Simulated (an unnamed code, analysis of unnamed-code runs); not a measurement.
# Al_Zn (+1) in a 56-atom cell of Al2ZnS4 (Fd-3m), part 2 of 2

One charge state (+1) of a antisite in Al2ZnS4 (Fd-3m), run in a cell of 56 host atoms with 1 Zn taken out and 1 Al put in.

unnamed code; plane-wave PAW DFT, PBEsol; relaxation and single points of a defect supercell at fixed charge in a uniform background.

So far: The starting structure; Relaxing the atoms, PBEsol.

**3. Single point on the relaxed structure**

Level of this step: plane-wave PAW DFT, PBEsol; single point of a charged defect supercell on the structure relaxed with PBEsol; PAW set soft_1 (unnamed code).

The relaxed structure is kept and the sampling changed to a 2×2×2 shifted mesh. This run also reports how far each state near the gap is spread.

The sampling is now a 2×2×2 shifted mesh.

The input, qp1.point/input.yaml:

```yaml
crystal:
  checkpoint: "../qp1.relax_smeared.run"
  host: checkpoint
total_charge: 1
basis:
  ecutwfc: 420
  xc_grid: 2
hamiltonian:
  xc: pbesol
  pseudopotentials: { kind: paw, paw: { folder: soft_1 }, xc_functional: pbe }
kpoints:
  mp_grid: { grid: [2, 2, 2], shift: [0.5, 0.5, 0.5] }
scf:
  occupations: { method: fermi_dirac, width: 0.01 }
  max_iter: 80
output:
  forces: true
  eigenvalues: true
  charged_corrections:
    epsilon: 6.54
    static_epsilon: 11.03
    defect_position: [0.75, 0.75, 0.25]
  eigenstates: { localisation: true }
  populations: true
  band_densities: [{ bands: [v1, v1] }, { bands: [c1, c1] }]
  write_density: true
  write_potential: true
  volumetric_format: npy
checkpoint:
  read: "../qp1.relax_smeared.run"
  write: "../qp1.point.run"
  compress: false
  write_wavefunctions: false
  write_every: 100000
```

Launch:

```console
dft run input.yaml --threads 4 --pin off --max-ram 7536MiB --backend cpu --events-out ev --progress --plain --runs-dir out
```

Numbers of over 12 decimals in the logs are rounded to 6 here.

What it wrote:

```text
[...]
crystal.checkpoint: the structure is that of <dir>, a `relax` run, at its step 5: its result, under pbesol at a charge of 1 e; 56 atoms read, 0 with a starting moment; crystal.structure_sha256 for this input is
[...]
Crystal: 56 atoms, lattice volume = 992.076 Å³
Basis set: ecut = 420 eV, 19381 PW (Γ), exchange–correlation on 144×144×144 points (8 copies of the dense FFT grid, shifted against one another)
Bands: 219, of which v1, the nominal top of the filled ones, is band 163 counted from 1 (162 counted from 0)
Symmetry: 1 space group operations
[...]
k-points: 4 of 8 (time reversal used)
[...]
Stability of the state it starts from, as read at its close in the unpolarized treatment: not read negative (Ritz values of 1 − χ₀K, real part plus size of imaginary part, from 1.1 to 1.4, by its mixing steps under no symmetry)
[...]
iter 1 solved again at ethr=1.19e-5 eV; its pass at ethr=3.10e-3 eV (dr2=3.88e-2 eV) is discarded
[...]
SCF iter   8: F=-60268.144550 eV  HF=-60268.144550 eV  |F-HF|=1.19e-7  |Δ(HF+E_count)|=   2.22e-8  Δρ=3.81e-6  dr2=7.66e-8  ethr=3.07e-11  ⟨swp⟩=10.0  Hψ=6637  notcnv=0
SCF 1 converged in 8 iterations: F = -60268.144550 eV  dr2 = 7.66e-8
[...]
SCF converged after 8 iterations
Free energy (F): -60268.144550 eV
[...]
Internal energy: -60268.144550 eV  (E = F + TS)
E sigma→0 (E₀):  -60268.144550 eV
Fermi energy:    7.431477 eV
[...]
--- Forces (eV/Å), atoms counted from 1 ---
  atom   1  Al    -0.00447072    -0.00482442     0.00439656
  atom   2  Al     0.00133105    -0.00435913     0.00434317
  [... 17 atoms left out ...]
  atom  20  Al     0.00072972     0.00034374    -0.00035906
  [... 7 atoms left out ...]
  atom  28  S      0.01884616    -0.01847348    -0.01833060
  [... 1 atom left out ...]
  atom  30  S      0.02395728     0.01948314     0.01962846
  [... 5 atoms left out ...]
  atom  36  S      0.01899303     0.01817868     0.01909013
  [... 1 atom left out ...]
  atom  38  S      0.02400528    -0.01935898    -0.01901030
  atom  39  S      0.01972989    -0.02421132    -0.01977168
  [... 7 atoms left out ...]
  atom  47  S     -0.01973905    -0.02372387     0.01949291
  atom  48  S     -0.01954687    -0.01911105     0.02427932
  [... 3 atoms left out ...]
  atom  52  S     -0.01896813     0.01806929    -0.01880983
  [... 3 atoms left out ...]
  atom  56  S     -0.01952419    -0.01854189     0.01819048
  max |Σ_I F_I| component: 1.89e-6 eV/Å
--- Charged-cell corrections in eV (Makov–Payne, q = +1.000 e, ε = 6.540 of the electrons, 11.030 with the ions) ---
[...]
E_corr1          = +0.313185  (monopole, q²α_M/2εL)
  F Makov-Payne    = n/a  (the rows are of the electrons' constant alone; dft place-levels tells what screens the charge)
[...]
--- Band table (eV) ---
[...]
[... further k-points left out ...]
--- Löwdin populations: 56 sites ---
  site symbol       q [e]
     0     Al      2.5525
     1     Al      2.5476
  [... 17 atoms left out ...]
    19     Al      2.4282
  [... 7 atoms left out ...]
    27      S      6.2292
  [... 1 atom left out ...]
    29      S      6.4236
  [... 5 atoms left out ...]
    35      S      6.2292
  [... 1 atom left out ...]
    37      S      6.4236
    38      S      6.4236
  [... 7 atoms left out ...]
    46      S      6.4236
    47      S      6.4236
  [... 3 atoms left out ...]
    51      S      6.2292
  [... 3 atoms left out ...]
    55      S      6.2292
  spilling = 0.009745 (of n_electrons = 326.000000)
--- Band densities, each state counted as filled ---
  window                                       electrons  max residual (eV)  cut levels
  bands: [v1, v1]                               2.000000             2.4e-9           4
  bands: [c1, c1]                               2.000000             3.2e-4           0
```

Wall time 79 s (4 threads of Arm Neoverse V2, shared host); peak memory 3.9 GiB.

Under PBEsol at a 2×2×2 shifted mesh the largest force component on this structure is 0.03 eV/Å.

From eigenstates.tsv, first k-point; energies on the run's zero. The participation number counts the atoms that a state is spread over, of 56; bands count from 0.

```
spin  band  energy (eV)  occupation  participation  largest share on  share
both   157        5.652        2.00           35.8               S31   0.04
both   158        5.901        2.00           32.2               S41   0.07
both   159        5.901        2.00           32.1               S37   0.07
both   160        5.952        2.00           35.7               S30   0.04
both   161        6.066        2.00           39.8               S53   0.04
both   162        6.066        2.00           39.8               S27   0.04
both   163        8.790        0.00           39.0              Al20   0.05
both   164        9.069        0.00           42.0              Al16   0.05
both   165        9.069        0.00           42.0              Al20   0.05
both   166        9.679        0.00           38.7              Al20   0.07
both   167        9.764        0.00           33.1              Zn24   0.06
```

Under PBEsol at the first k-point of a 2×2×2 shifted mesh, the highest filled state is spread over 40 of 56 atoms, and the lowest empty one, 2.72 eV above it, is spread over 39 of 56 atoms.

Löwdin populations of the atoms near the centre, and their excess over far atoms of the same element, which can also hold differences between inequivalent host sites (the log counts sites from 0):

```
atom  distance from the centre (Å)  electrons  excess
Al20                          0.00      2.428  -0.123
 S52                          2.27      6.229  -0.194
 S56                          2.27      6.229  -0.194
 S28                          2.28      6.229  -0.194
 S36                          2.28      6.229  -0.194
 S38                          4.15      6.424   0.000
 S30                          4.15      6.424   0.000
 S48                          4.15      6.424   0.000
```

Smooth density of the highest filled band in the ac plane at fractional y = 0.750, through the centre, with atoms of Zn and Al within 0.45 Å of it.

Ten steps, logarithmic in the rise over the least value, from '_' (0.00 × 1e-2 Å⁻³) to '@' (3.05 × 1e-2 Å⁻³), each cell a mean:
```
__..........______........______..::::..____..::::::..__
__::------::..__..------::..__::--====--....::======--..
__::--====--....::--====--..__--++**++==::..--++**++==..
__::--==--::....::--==----..__--==++++==::..--++++++==::
__..::::::--++**==::::::..____::--====--..__::--====--..
______....--%%@@##......________..::....______..::::..__
____......--##%%**........____..::--::..____..::--::::__
__..::----::::::::::----::..__::==++++--....::==++++--..
__::--====--....::--====--..__--++****==::..--++**++==::
__::--====::..__::--====--..__::==++++==::..--==++++--..
__..::::::..____..::::::::..__..::----::..__..------::__
______..____________....__________....________......____
____..::::..____..::::....________..______________..____
__::--====--::..::======--..__....::....______..::::..__
..--++****==::..--++**++==::__..::::::....__..::::::::__
..--==++++==::..--++++++==::__..::::::....__..::::::..__
__..--====--..__::--==--::..____........____........____
____........______........__________..__________________
__..::::::..____..::::::..________......______......____
__::==++++--::..::==++==--..____..::::....__..::::....__
..--++****==::..--++**++==::__..::::::....__..::::::..__
..::==++++==::..--++++++--..__..::::::..____..::::::..__
__..::----::....::------::______......________........__
______....________....__________________________________
```
Columns run along a (10.0 Å), rows up along c (10.0 Å). Atoms in or near the plane, at fractional coordinates: Zn at (0.25, 0.75), Al at (0.75, 0.25).

Smooth density of the lowest empty band in the ac plane at fractional y = 0.750, through the centre, with atoms of Zn and Al within 0.45 Å of it.

Values in units of 1e-3 Å⁻³, 13 rows by 16 columns, each cell a mean:
```
0.6 1.3 1.2 0.7 0.7 1.0 1.4 0.8 0.4 0.7 0.9 0.4 0.3 0.8 0.9 0.5
1.0 1.8 2.1 2.6 2.8 2.2 2.0 1.2 0.8 1.1 1.6 1.4 1.2 1.6 1.2 0.8
0.6 1.2 3.4 5.0 6.1 4.0 1.7 0.7 0.5 0.5 2.0 3.4 3.5 2.7 0.8 0.4
0.5 1.2 3.6 5.9 8.6 4.1 1.8 0.6 0.4 0.4 2.0 3.6 3.8 2.7 0.7 0.3
0.9 1.7 2.3 3.3 3.5 2.7 1.9 1.1 0.8 1.0 1.8 1.9 1.8 2.0 1.2 0.8
0.8 1.5 1.4 0.9 0.9 1.2 1.6 1.0 0.5 0.8 1.0 0.4 0.3 0.9 1.0 0.6
0.3 0.7 0.8 0.5 0.4 0.7 0.8 0.4 0.3 0.8 1.0 0.6 0.6 0.9 0.9 0.4
0.6 1.0 1.1 0.5 0.4 0.9 1.1 0.7 0.9 2.2 2.9 2.5 2.4 2.7 2.6 1.2
0.7 1.0 2.0 2.6 2.6 2.3 1.2 0.8 1.0 2.6 5.5 7.0 6.8 6.3 3.4 1.3
0.4 0.3 1.9 3.7 3.9 2.6 0.6 0.3 0.6 2.1 6.4 5.0 3.7 7.1 3.3 0.9
0.6 0.8 2.1 3.1 3.1 2.6 1.1 0.6 0.9 2.4 5.9 7.1 6.6 6.9 3.4 1.2
0.7 1.1 1.3 0.8 0.7 1.2 1.2 0.8 1.0 2.5 3.5 3.5 3.5 3.5 3.0 1.4
0.3 0.7 0.8 0.4 0.3 0.7 0.8 0.4 0.4 1.0 1.2 0.8 0.8 1.1 1.1 0.6
```
Columns run along a (10.0 Å), rows up along c (10.0 Å). Atoms in or near the plane, at fractional coordinates: Zn at (0.25, 0.75), Al at (0.75, 0.25).

Electrostatic potential energy in the ac plane at fractional y = 0.750, through the centre, with atoms of Zn and Al within 0.45 Å of it. With pseudopotentials it is smooth inside the atoms' cores, unlike the true potential.

Ten even steps from '0' (-10 eV) to '9' (11 eV), each cell a mean:
```
9999999999999999999999999999
9999999999999999877899887889
9999998889999998766788876689
9999864357899998766788876789
9998710003899999877889887889
9998500001799999988999988899
9998500001799999888899988899
9999731016899999877888877789
9999887778899998766788866689
9999999999999998777789876789
9999999999999999888899988899
9999999999999999999999999999
9999999999999999999999999999
9987789988778999999999999999
9876678887668999988887888899
9876678887678999987533468899
9987788988788999985112037899
9998899998899999984079416899
9988889998889999984057216899
9987788887778999986311157899
9876678886668999988766678899
9877778987678999998988898999
9988889998889999999999999999
9999999999999999999999999999
```
Columns run along a (10.0 Å; values clipped at the 3rd and 97th percentile), rows up along c (10.0 Å). Atoms in or near the plane, at fractional coordinates: Zn at (0.25, 0.75), Al at (0.75, 0.25).

From the caveats of place-levels on the PBEsol run of this state at a 2×2×2 shifted mesh, each cut to its opening words:

- charge +1: how wide its charge is, is not read beside other atoms or cores, and a band state would take no correction

**4. Outcome**

| Item | Value |
| --- | --- |
| charge | +1 |
| total moment | none, the run has no spin polarisation |
| energy gained in the first finished relaxation of this state as set up | 0.84 eV, from the randomly displaced start |
| largest displacement from the ideal sites | 0.04 Å |
| neighbours of Al20 | S 2.27, S 2.27, S 2.27, S 2.27, S 4.16, S 4.16, S 4.16, S 4.16, S 4.16, S 4.16, S 4.16, S 4.16, S 4.16, S 4.16 Å |
| move of Al20 off its site | 0.00 Å |
| highest filled state at the first k-point | spread over 40 of 56 atoms |
| lowest empty state at the first k-point | 2.72 eV above it, spread over 39 of 56 atoms |

**Reading.** At charge +1 the cell relaxes by 0.84 eV from its start (a figure that depends in part on that start) in its first finished relaxation; after the last one (PBEsol) atoms stand up to 0.04 Å from the ideal sites; at the first k-point the highest filled state is spread over 40 of 56 atoms and the lowest empty one lies 2.72 eV above it. place-levels (PBEsol) holds charge +1 at 0 μB, and puts (+1/0) at 2.43 eV (with band filling) above the valence top, with a gap of 2.37 eV. The energy fell by 0.844 eV from the randomly displaced start; against the sites as typed, S36 ends farthest off, by 0.04 Å, once the mean shift is taken out. Against a neutral run at the same places, place-levels reads the difference in charge as wide (3.76 Å where it is widest against the cell, wide from 1.73 Å); the carrier so read can be that of either run. What this leaves open: PBEsol makes the gap too small and tends to spread out bound carriers.

[Logs are printed without paths, hosts, clocks, repeated set-up lines and the standing remarks that a program may print on its own settings, such as how far it seeks lower states.]

[Hosts, paths, dates, database ids (printed as entryN), source tags and the programs' standing remarks are cut or masked in the printed files.]

[A defect's name tells the site on which it was built; relaxed atoms can leave that site.]

[For some hosts the program warned that the k-mesh of the response run may be too coarse for force constants and the static dielectric constant; such warnings are not shown here.]
